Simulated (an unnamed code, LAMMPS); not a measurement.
# Amorphous 63GeO2-24PbO-13Al2O3 (mol %) (115 atoms) under strain: runs compared

How stiff is amorphous 63GeO2-24PbO-13Al2O3 (mol %) (115 atoms), and how do its levels respond to strain?

Computed with the unnamed code: Kohn-Sham DFT, RPBE, PAW (set soft_2), plane waves.

### Step 1. The cell as built

The cell holds 115 atoms: 24 Ge, 9 Pb, 10 Al and 72 O. Its edges and angles: a = 11.937 Å, b = 11.937 Å, c = 11.937 Å, α = 90.0°, β = 90.0°, γ = 90.0°. 115 atoms (24 Ge, 9 Sr, 10 Al, 72 O) placed at random at 3.86 g/cm³, melted at 5000 K for 10 ps at fixed volume with the Morse and Coulomb pair potential with partial charges (Pedone, Malavasi, Menziani, Cormack and Segre, J. Phys. Chem. B 110, 11780 (2006)). Quenched from 5000 K to 300 K at 30 K/ps and fixed volume, held 10 ps at zero pressure, then minimised at fixed cell. Then Sr was replaced by Pb and the cell scaled by 1.008 (the potential has no terms for the new elements, so the cell is a start for a DFT relaxation).

What the set-up can't give: The quench rate of 30 K/ps is many orders above laboratory rates, so the cell is likely richer in defects and strain than a real sample. The network of bonds at the start is that of the classical potential that made the cell, and needn't be the one that DFT or experiment would give. The Brillouin zone is sampled at Γ only. The levels lack spin–orbit coupling, which is large for the heavy elements here.

### Step 2. The reference run

The reference is a single point at the end of the relaxation.

Every strained cell starts from the geometry of this run, and its atoms are relaxed with the cell held.

Its input, with most atom lines left out:

```yaml
crystal:
  lattice:
    - [12.10717, -0.11192, 0.10022]
    - [-0.11192, 12.16167, 0.15729]
    - [0.10022, 0.15729, 11.95706]
  atoms:
    - { symbol: Ge, position: [0.92131, 0.59659, 0.79841] }
    - { symbol: Ge, position: [0.97471, 0.43181, 0.43695] }
    - { symbol: Ge, position: [0.17122, 0.77786, 0.34194] }
    - { symbol: Ge, position: [0.47825, 0.73748, 0.60016] }
    - { symbol: Ge, position: [0.28176, 0.86491, 0.98327] }
    - { symbol: Ge, position: [0.0186, 0.93815, 0.1841] }
    - { symbol: Ge, position: [0.40866, 0.646, 0.34779] }
    [... atom lines 8 to 115 left out ...]
kpoints:
  mp_grid: { grid: [1, 1, 1] }
hamiltonian:
  xc: rpbe
scf:
  occupations: { method: gaussian, width: 0.025 }
output:
  forces: true
  stress: true
  populations: true
  dos:
    method: { smearing: { sigma: 0.08 } }
    de: 0.1
    projected: { site_lists: { Al: [Al], Ge: [Ge], O: [O], Pb: [Pb] } }
  eigenvalues: true
  write_density: true
  write_potential: true
  volumetric_format: npy
```

* free energy per atom: -2234.1168 eV/atom
* r.m.s. force component: 0.00816 eV/Å
* pressure: -0.0253 GPa

Filled and empty levels are parted by 2.86 eV (at Γ alone); a semilocal functional narrows such gaps, while the missing spin–orbit coupling widens them for these heavy elements, so the errors pull opposite ways. In a disordered cell it changes from sample to sample, and tail or defect levels can set it.

### Step 3. The runs

Each row is one run, on 8 threads of Arm Neoverse V2, shared host. The free energy is the program's total, comparable only between runs with the same functional, potentials and atoms.

```
                                 run  atoms    outcome  ionic steps, all passes  free energy (eV)     time  host memory (GiB)
           Single point at the start    115  converged                        -       -256913.439     14 s                2.7
              Cell and atoms relaxed    115  converged                       40       -256923.435   10 min                3.0
Single point at the relaxed geometry    115  converged                        -       -256923.435     28 s                2.9
                         Volume -3 %    115  converged                       11       -256923.218  3.2 min                2.9
                         Volume +3 %    115  converged                       34       -256924.079   10 min                3.2
                         Volume -6 %    115  converged                        7       -256922.458    2 min                2.8
                         Volume +6 %    115  converged                       27       -256923.878    8 min                3.3
                        Volume -10 %    115  converged                       16       -256920.539  4.4 min                2.7
            Stretched by 1 % along x    115  converged                        9       -256923.399  2.9 min                3.0
           Compressed by 1 % along x    115  converged                        5       -256923.394     97 s                2.9
                Sheared by 2 % in xy    115  converged                        5       -256923.382     96 s                2.9
```

In some runs the program notes that the SCF threshold is loose for the stress.

### Step 4. Pressure against volume

Atoms are relaxed at each volume, in the scaled cell.

| volume change (%) | volume (Å³/atom) | energy change (meV/atom) | pressure (GPa) | largest move on relaxing (Å) | bonds | gap (eV) |
| --- | --- | --- | --- | --- | --- | --- |
| -10 | 13.774 | 25.19 | 5.63 | 0.70 | 187 | 3.10 |
| -6 | 14.386 | 8.50 | 3.26 | 0.30 | 182 | 3.03 |
| -3 | 14.845 | 1.89 | 1.44 | 0.21 | 181 | 2.95 |
| +0 | 15.305 | 0.00 | -0.03 | - | 178 | 2.86 |
| +3 | 15.764 | -5.60 | -0.08 | 1.12 | 178 | 2.69 |
| +6 | 16.223 | -3.85 | -1.11 | 1.20 | 177 | 2.60 |

### Step 5. Uniaxial strain and shear

Stress (GPa, compression positive) less that of the relaxed cell, atoms relaxed:

```
                   strain      xx      yy      zz      xy  energy change (meV/atom)
 stretched by 1 % along x  -0.553  -0.217  -0.265  -0.055                      0.32
compressed by 1 % along x   0.725   0.256   0.283   0.034                      0.36
     sheared by 2 % in xy  -0.066   0.004  -0.006  -0.514                      0.46
```

### Step 6. Findings

The bulk modulus, from the slope of pressure against ln V over the three points nearest the relaxed volume, is 25.4 GPa; between neighbouring points the slope runs 55, 58, 48, 1.7 and 36 GPa from the smallest volume up, without a steady fall, so no pressure derivative is given. The count of bonds runs from 177 to 187 over the series, so at some points contacts cross the cutoffs. At -10 %, +3 % and +6 % some atom moved by over 0.5 Å on relaxing, so those points may sit in another local minimum. At +3 % and +6 % the energy lies below that of a less strained cell, so the structure found a lower minimum there. The curvature of the energy over the same three points gives -43.1 GPa instead, so stress and energy disagree and the modulus is uncertain by that much. The gap goes from 3.10 eV at the smallest volume to 2.60 eV at the largest, -3.2 eV per unit of ln V by a straight line, on the run's k-points. In the Cartesian axes of the cell, finite differences give C11 = 63.9, C12 = 23.7, C13 = 27.4 and C66 = 25.7 GPa (the shear of 2 % is the engineering strain, εxy = 0.01). The mean of C11, C12 and C13, which equals the bulk modulus in a cubic or isotropic solid, is 38.3 GPa: it lies 51 % over the bulk modulus from the volumes. For an isotropic solid C66 would equal (C11 − C12)/2 = 20.1 GPa; so small a sample needn't be isotropic, and C66 rests on one shear. With the bulk modulus and C66 as K and G, Young's modulus would be about 58 GPa and Poisson's ratio 0.12.

Caveats: Strains are finite and relaxations stop at the force tolerance of the input, which can leave moduli too stiff; they are those of a static cell at zero temperature. Volumes are changed with the cell's shape held, so in an anisotropic solid the modulus lies over the one under free hydrostatic load. The program notes that the SCF threshold of the relaxations is loose for the stress.

The DFT runs together took 45 min of wall time.

[Logs are printed without paths, hosts, clocks, repeated set-up lines and the standing remarks that a program may print on its own settings, such as how far it seeks lower states.]

[Hosts, paths, dates, database ids (printed as entryN), source tags and the programs' standing remarks are cut or masked in the printed files.]
